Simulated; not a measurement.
# Cu_Mg (+1) in a 54-atom cell of MgO (Fm-3m), part 2 of 2

Wanted: the geometry of Cu_Mg at charge +1 in MgO (Fm-3m), and the states that it brings. We take a cell of 54 host atoms with 1 Mg taken out and 1 Cu put in.

Plane-wave PAW DFT, r2SCAN; relaxation and single points of a defect supercell at fixed charge in a uniform background.

So far: The structure; Geometry, r2SCAN.

## 3. Levels and charges at this geometry

Level of this step: plane-wave PAW DFT, r2SCAN; single point of a charged defect supercell on the structure relaxed with r2SCAN; PAW set soft_1.

The relaxed structure is kept and the sampling changed to a 2×2×2 shifted mesh. This run also reports how far each state near the gap is spread, and the spin density at the nuclei.

The sampling is now a 2×2×2 shifted mesh.

The input, qp1_M2.point/input.yaml:

```yaml
crystal:
  checkpoint: "../qp1_M2.relax.run"
  host: checkpoint
total_charge: 1
basis:
  ecutwfc: 500
  xc_grid: 2
hamiltonian:
  xc: r2scan
  pseudopotentials: { kind: paw, paw: { folder: soft_1 } }
kpoints:
  mp_grid: { grid: [2, 2, 2], shift: [0.5, 0.5, 0.5] }
magnetization:
  spin_polarized: true
  initial_magnetization: 2
  spin_locking: { lock_magnetization: hard }
scf:
  occupations: { method: fermi_dirac, width: 0.01 }
  max_iter: 60
output:
  forces: true
  eigenvalues: true
  charged_corrections:
    epsilon: 3.24
    static_epsilon: 10.37
    defect_position: [0.666667, 0.666667, 0.333333]
  eigenstates: { localisation: true }
  populations: true
  efg: {}
  band_densities: [{ bands: [v1, v1] }, { bands: [c1, c1] }]
  write_density: true
  write_potential: true
  volumetric_format: npy
checkpoint:
  read: "../qp1_M2.relax.run"
  write: "../qp1_M2.point.run"
  compress: false
  write_wavefunctions: false
  write_every: 100000
```

Launch:

```sh
$ dft run input.yaml --threads 4 --pin off --max-ram 7536MiB --backend cpu --events-out ev --progress --plain --runs-dir out
```

Numbers of over 12 decimals in the logs are rounded to 6 here.

The program printed:

```text
[...]
crystal.checkpoint: the structure is that of <dir>, a `relax` run, at its step 4: its result, under r2scan at a charge of 1 e; 54 atoms read, 1 with a starting moment; crystal.structure_sha256 for this input is
[...]
Crystal: 54 atoms, lattice volume = 502.776 Å³
Basis set: ecut = 500 eV, 12675 PW (Γ), exchange–correlation on 144×144×144 points (8 copies of the dense FFT grid, shifted against one another)
Bands: 275, of which v1, the nominal top of the filled ones, is band 220 counted from 1 (219 counted from 0)
Symmetry: 1 space group operations
[...]
k-points: 4 of 8 (time reversal used)
[...]
Stability of the state it starts from, as read at its close in the collinear treatment: not read, because the mixer in use, unlike msr1, does not test its closes by its own steps (another_mixer); its run was given moments
Starting moments: Σ|m| = 2 μB on 1 of 54 sites; this step starts from the density that it was given
[...]
SCF iter  11: F=-72163.778841 eV  HF=-72163.778841 eV  |F-HF|=2.96e-8  |Δ(HF+E_count)|=   5.46e-8  Δρ=2.92e-6 (↑7.74e-7 ↓2.92e-6)  dr2=4.92e-8  dr2_τ=1.78e-10  dr2_m=5.75e-9  M=2.000 μB ∫|m|=2.253 μB  ethr=2.27e-11  ⟨swp⟩=4.9  Hψ=10743  notcnv=0
SCF 1 converged in 11 iterations: F = -72163.778841 eV  dr2 = 4.92e-8
[...]
this state was not tested for a lower state beside it, because the mixer in use, unlike msr1, does not test its closes by its own steps (another_mixer; see scf.mixing.algorithm and scf.lower_state_search)
SCF converged after 11 iterations
Magnetization: 2.0000 μB (221.0000 up, 219.0000 down)
Absolute magnetization: 2.2468 μB (∫|ρ↑−ρ↓|, with the PAW one-centre terms)
[...]
Per-site moments (μB) at R_I (Å): [(0.00194005, 0.858238), (0.00699593, 0.866288), (-6.097731374087499e-5, 0.868422), [... 51 left out ...]
Free energy (F): -72163.778841 eV
[...]
Internal energy: -72163.778841 eV  (E = F + TS)
E sigma→0 (E₀):  -72163.778841 eV
Fermi energy:    8.442201 (↑ 10.790366, ↓ 8.441582) eV
[...]
--- Forces (eV/Å), atoms counted from 1 ---
  atom   1  Mg    -0.01150917    -0.01336534    -0.00916471
  atom   2  O      0.00054786    -0.00071324    -0.00689348
  [... 25 atoms left out ...]
  atom  28  O     -0.01835304    -0.02145133     0.02471068
  [... 3 atoms left out ...]
  atom  32  O     -0.01838142     0.02519135    -0.02092788
  [... 1 atom left out ...]
  atom  34  O     -0.02792149     0.01938955     0.01646433
  atom  35  Mg     0.01168062     0.00159024    -0.01258899
  [... 8 atoms left out ...]
  atom  44  O      0.02565596    -0.01977291    -0.01844600
  [... 1 atom left out ...]
  atom  46  O      0.01739444    -0.02418990     0.02042044
  atom  47  Mg    -0.00004899     0.01286529    -0.01440051
  [... 2 atoms left out ...]
  atom  50  O      0.01542119     0.02000243    -0.02277448
  atom  51  Cu     0.00041482    -0.00229608     0.00057117
  [... 1 atom left out ...]
  atom  53  Mg    -0.00570461    -0.00320373    -0.00553172
  [... 1 atom left out ...]
  max |Σ_I F_I| component: 2.50e-2 eV/Å
--- PAW observables at the nuclei: V_zz in 10²¹ V/m², potentials from the cell's mean, atoms counted from 1 ---
  [... 54 lines on atoms farther from the defect left out ...]
  atom  28  O  V_zz =    +7.011382   η = 0.0009   by run symmetry: allowed
            electrostatic potential = -623.788498 V   contact ρ = 2154.414993 e/Å³   contact ρ_s (e/Å³): all electrons +0.496970, valence +0.760265
  [... 6 lines on atoms farther from the defect left out ...]
  atom  32  O  V_zz =    +7.006204   η = 0.0008   by run symmetry: allowed
[...]
atom  34  O  V_zz =    +7.007531   η = 0.0015   by run symmetry: allowed
[...]
atom  35  Mg V_zz =    -0.273186   η = 0.6355   by run symmetry: allowed
[...]
atom  44  O  V_zz =    +7.009558   η = 0.0009   by run symmetry: allowed
[...]
atom  46  O  V_zz =    +7.011218   η = 0.0014   by run symmetry: allowed
[...]
atom  47  Mg V_zz =    -0.269798   η = 0.6482   by run symmetry: allowed
[...]
atom  50  O  V_zz =    +7.007128   η = 0.0016   by run symmetry: allowed
[...]
atom  51  Cu V_zz =    -0.018750   η = 0.8072   by run symmetry: allowed
[...]
atom  53  Mg V_zz =    -0.293258   η = 0.5792   by run symmetry: allowed
[...]
--- Charged-cell corrections in eV (Makov–Payne, q = +1.000 e, ε = 3.240 of the electrons, 10.370 with the ions) ---
[...]
E_corr1          = +0.807157  (monopole, q²α_M/2εL)
  F Makov-Payne    = n/a  (the rows are of the electrons' constant alone; dft place-levels tells what screens the charge)
[...]
--- Band table (eV; the first three rows and the last of 8) ---
[...]
[... further k-points left out ...]
--- Löwdin populations: 54 sites ---
  site symbol       q [e]    m [muB]
     0     Mg      8.4326     0.0005
     1      O      7.4160     0.0071
  [... 25 atoms left out ...]
    27      O      7.2858     0.1833
  [... 3 atoms left out ...]
    31      O      7.2859     0.1832
  [... 1 atom left out ...]
    33      O      7.2859     0.1833
    34     Mg      8.4323    -0.0015
  [... 8 atoms left out ...]
    43      O      7.2859     0.1833
  [... 1 atom left out ...]
    45      O      7.2858     0.1833
    46     Mg      8.4323    -0.0015
  [... 2 atoms left out ...]
    49      O      7.2859     0.1832
    50     Cu     17.5897     0.8410
  [... 1 atom left out ...]
    52     Mg      8.4324    -0.0015
  [... 1 atom left out ...]
  spilling = 0.008311 (of n_electrons = 440.000000)
--- Band densities, each state counted as filled ---
  window                                       electrons  max residual (eV)  cut levels
  bands: [v1, v1]                    1.000000 + 1.000000             4.0e-5           1
  bands: [c1, c1]                    1.000000 + 1.000000             3.9e-5           1
```

Elapsed: 2.4 min, on 4 threads of Arm Neoverse V2, shared host; peak memory 4 GiB; 9.5 min of CPU time.

In the SCF lines HF is the Harris–Foulkes energy and dr2 the Hartree energy of the density residual, in eV; the loop may stop once dr2 is under the threshold and the program's other checks hold. Hψ counts applications of the Hamiltonian.

Under r2SCAN at a 2×2×2 shifted mesh the largest force component on this structure is 0.03 eV/Å.

From eigenstates.tsv, first k-point; energies on the run's zero. The participation number counts the atoms that a state is spread over, of 54; bands count from 0.

```
spin  band  energy (eV)  occupation  participation  largest share on  share
down   213        7.340        1.00           23.9               O26   0.07
down   214        7.388        1.00           29.3               O24   0.05
down   215        7.491        1.00           26.8               O30   0.06
down   216        7.491        1.00           26.8                O8   0.06
down   217        7.772        1.00           29.3               O12   0.04
down   218        7.772        1.00           29.3               O24   0.04
down   219        9.225        0.00            3.6              Cu51   0.48
down   220        9.226        0.00            3.6              Cu51   0.48
down   221       13.872        0.00           53.0              Cu51   0.03
down   222       15.824        0.00           52.2              Cu51   0.03
down   223       16.561        0.00           48.4              Cu51   0.05
  up   215        7.447        1.00           27.0               O20   0.05
  up   216        7.447        1.00           27.1               O30   0.05
  up   217        7.623        1.00           11.9              Cu51   0.16
  up   218        7.624        1.00           11.9              Cu51   0.16
  up   219        7.752        1.00           29.4               O10   0.05
  up   220        7.752        1.00           29.4               O22   0.05
  up   221       13.822        0.00           52.0              Cu51   0.04
  up   222       15.764        0.00           49.7              Cu51   0.05
  up   223       16.468        0.00           41.2              Cu51   0.08
  up   224       16.553        0.00           48.4               O50   0.04
  up   225       16.554        0.00           48.4               O44   0.04
```

Under r2SCAN at the first k-point of a 2×2×2 shifted mesh, the highest filled state is spin down, spread over 29 of 54 atoms, and the lowest empty one, 1.45 eV above it, is spin down, spread over 4 of 54 atoms.

Valence electrons by atom (Löwdin), nearest atoms first, with the excess over far atoms of the same element, which can also hold differences between inequivalent host sites (the log counts sites from 0):

```
atom  distance from the centre (Å)  electrons  excess
Cu51                          0.01     17.590       -
 O46                          2.04      7.286  -0.131
 O34                          2.04      7.286  -0.131
 O28                          2.05      7.286  -0.131
 O50                          2.05      7.286  -0.131
 O32                          2.05      7.286  -0.131
 O44                          2.05      7.286  -0.131
Mg53                          2.98      8.432  -0.001
```

The largest moments in the atoms' spheres: Cu51 1.00, O44 0.15, O46 0.15, O34 0.15, O28 0.15, O32 0.15 μB.

Isotropic hyperfine couplings from the contact spin densities (Fermi contact term with core polarisation, no dipolar part), the largest:

```
atom  isotope  distance from the centre (Å)  contact spin density (e/Å³)  A (MHz)
Cu51     63Cu                          0.01                        -2.34   -205.5
 O44      17O                          2.05                        0.497    -22.3
 O50      17O                          2.05                        0.497    -22.3
 O32      17O                          2.05                        0.497    -22.3
 O46      17O                          2.04                        0.497    -22.3
 O28      17O                          2.05                        0.497    -22.3
 O34      17O                          2.04                        0.497    -22.3
  O4      17O                          4.70                       0.0149     -0.7
 O12      17O                          4.70                       0.0149     -0.7
 O22      17O                          4.70                       0.0149     -0.7
```

Spin density in the ac plane at fractional y = 0.667, through the centre, with atoms of Mg and Cu within 0.45 Å of it.

Ten even steps from '_' (0.0 e/Å³) to '@' (3.4 e/Å³), each cell a mean:
```
__________________________________________________
__________________________________________________
__________________________________________________
__________________________________________________
__________________________________________________
__________________________________________________
__________________________________________________
__________________________________________________
__________________________________________________
__________________________________________________
__________________________________________________
__________________________________________________
__________________________________________________
__________________________________________________
______________________________..::________________
______________________________..@@##______________
________________________________--**..____________
__________________________________________________
__________________________________________________
__________________________________________________
__________________________________________________
__________________________________________________
__________________________________________________
__________________________________________________
```
Columns run along a (8.9 Å), rows up along c (8.9 Å). Atoms in or near the plane, at fractional coordinates: Mg at (0.00, 0.00), Mg at (0.00, 0.33), Mg at (0.00, 0.67), Mg at (0.33, 0.00), Mg at (0.33, 0.33), Mg at (0.33, 0.67), Mg at (0.67, 0.00), Cu at (0.67, 0.33), Mg at (0.67, 0.67).

Valence density in the ac plane at fractional y = 0.667, through the centre, with atoms of Mg and Cu within 0.45 Å of it. It is the smooth field of the valence electrons, not physical close to the nuclei.

Ten steps, logarithmic in the rise over the least value, from '_' (0 e/Å³) to '@' (53 e/Å³), each cell a mean:
```
##**::________==####--________::**##++________..++
----..__________::==::__________::==--____________
__________________________________________________
__________________________________________________
__________________________________________________
______________....____________....____________....
++..________::++++::__________++**==__________--**
%%++________::**%%**..________++%%##==________--##
##**::________==####--________::**##++________..++
----..__________::--..__________..--::____________
__________________________________________________
__________________________________________________
__________________________________________________
______________....__________..--::..____________..
++..________::++++::________::**##++..________--**
%%++________::**%%**..______..**@@@@++..______--##
##**::________==####--________--%%@@**::______..++
----..__________::==..__________--++==::__________
__________________________________....____________
__________________________________________________
__________________________________________________
______________....____________....______________..
++..________::++++::__________==**==__________--**
%%++________::**%%**..________++%%##--________--##
```
Columns run along a (8.9 Å), rows up along c (8.9 Å). Atoms in or near the plane, at fractional coordinates: Mg at (0.00, 0.00), Mg at (0.00, 0.33), Mg at (0.00, 0.67), Mg at (0.33, 0.00), Mg at (0.33, 0.33), Mg at (0.33, 0.67), Mg at (0.67, 0.00), Cu at (0.67, 0.33), Mg at (0.67, 0.67).

Electrostatic potential energy in the ac plane at fractional y = 0.667, through the centre, with atoms of Mg and Cu within 0.45 Å of it. With pseudopotentials it is smooth inside the atoms' cores, unlike the true potential.

Values in eV, 13 rows by 16 columns, each cell a mean:
```
-55 -21   8  10  -5 -48 -37   4  11   4 -36 -51  -5  10   9 -19
  4   4   9  11  11   6   3   8  11  11   8   3   6  10  12  10
  9  11  11   8   4   7  11  12   9   5   5  10  11  10   7   4
-31   5  11   4 -36 -44  -4  10   8 -18 -51 -18   8  10  -4 -46
-68 -20   9   9 -20 -66 -40   5  10  -4 -55 -59  -4  10   5 -39
 -8  -3   8  12   9  -3  -7   6  11  11   2  -9   2  10  11   7
 10  10  11  10   9  10  10  11  10   9   9  10  11  11   9   9
-11   9  11   5 -20 -19   5  11   7 -17 -29  -5  10  10  -1 -26
-68 -14   9   6 -35 -72 -32   7   9 -18 -64 -52  -4  10   1 -54
-30 -13   8  11   4 -24 -23   4  11   8 -17 -33  -8  10  10  -2
  9   8  10  11  11  10   8  10  11  11  10   8   9  11  11  10
  4  11  11   7  -5  -1   9  12   9  -1  -5   7  11  10   3  -6
-53  -3  10   5 -40 -64 -18   9   9 -19 -66 -35   5  10  -3 -57
```
Columns run along a (8.9 Å; values clipped at the 3rd and 97th percentile), rows up along c (8.9 Å). Atoms in or near the plane, at fractional coordinates: Mg at (0.00, 0.00), Mg at (0.00, 0.33), Mg at (0.00, 0.67), Mg at (0.33, 0.00), Mg at (0.33, 0.33), Mg at (0.33, 0.67), Mg at (0.67, 0.00), Cu at (0.67, 0.33), Mg at (0.67, 0.67).

From the caveats of place-levels on the r2SCAN run of this state at a 2×2×2 shifted mesh, each cut to its opening words:

- charge +1 (2 μB): its alignment with the host at atomic sites is doubtful: the cell is too small to show whether the defect's potential has decayed: take a larger one
- charge +1 (2 μB): flagged: stability check not made

## 4. Outcome

| Item | Value |
| --- | --- |
| charge | +1 |
| total moment | 2.00 μB, locked in the input |
| energy gained in the first finished relaxation of this state as set up | 1.08 eV, from the randomly displaced start |
| largest displacement from the ideal sites | 0.06 Å |
| neighbours of Cu51 | O 2.05, O 2.05, O 2.05, O 2.05, O 2.05, O 2.05 Å |
| correction by place-levels, image charge and alignment (r2SCAN) | 0.38 eV |
| move of Cu51 off its site | 0.00 Å |
| highest filled state at the first k-point | spin down, spread over 29 of 54 atoms |
| lowest empty state at the first k-point | 1.45 eV above it, spin down, spread over 4 of 54 atoms |
| largest moment in an atom's sphere | 1.00 μB on Cu51 |
| largest contact hyperfine coupling | -206 MHz (63Cu, Cu51) |

In words: At charge +1 the cell relaxes by 1.08 eV from its start (a figure that depends in part on that start) in its first finished relaxation; after the last one (r2SCAN) atoms stand up to 0.06 Å from the ideal sites; at the first k-point the highest filled state is spread over 29 of 54 atoms and the lowest empty one lies 1.45 eV above it. place-levels (r2SCAN) holds charge +1 at 2 μB (lowest) and 0 μB (0.73 eV over the lowest), and puts (+1/0) at 1.13 eV above the valence top, with a gap of 5.68 eV. The energy fell by 1.084 eV from the randomly displaced start; against the sites as typed, O50 ends farthest off, by 0.06 Å, once the mean shift is taken out. Against a neutral run at the same places, place-levels reads the difference in charge as narrow (1.16 Å where it is widest against the cell, wide from 1.26 Å); the carrier so read can be that of either run. What this leaves open: the images are only 8.9 Å apart; r2SCAN makes the gap too small and tends to spread out bound carriers.

[Logs are printed without paths, hosts, clocks, repeated set-up lines and the standing remarks that a program may print on its own settings, such as how far it seeks lower states.]

[Hosts, paths, dates, database ids (printed as entryN), source tags and the programs' standing remarks are cut or masked in the printed files.]

[A defect's name tells the site on which it was built; relaxed atoms can leave that site.]

[For some hosts the program warned that the k-mesh of the response run may be too coarse for force constants and the static dielectric constant; such warnings are not shown here.]
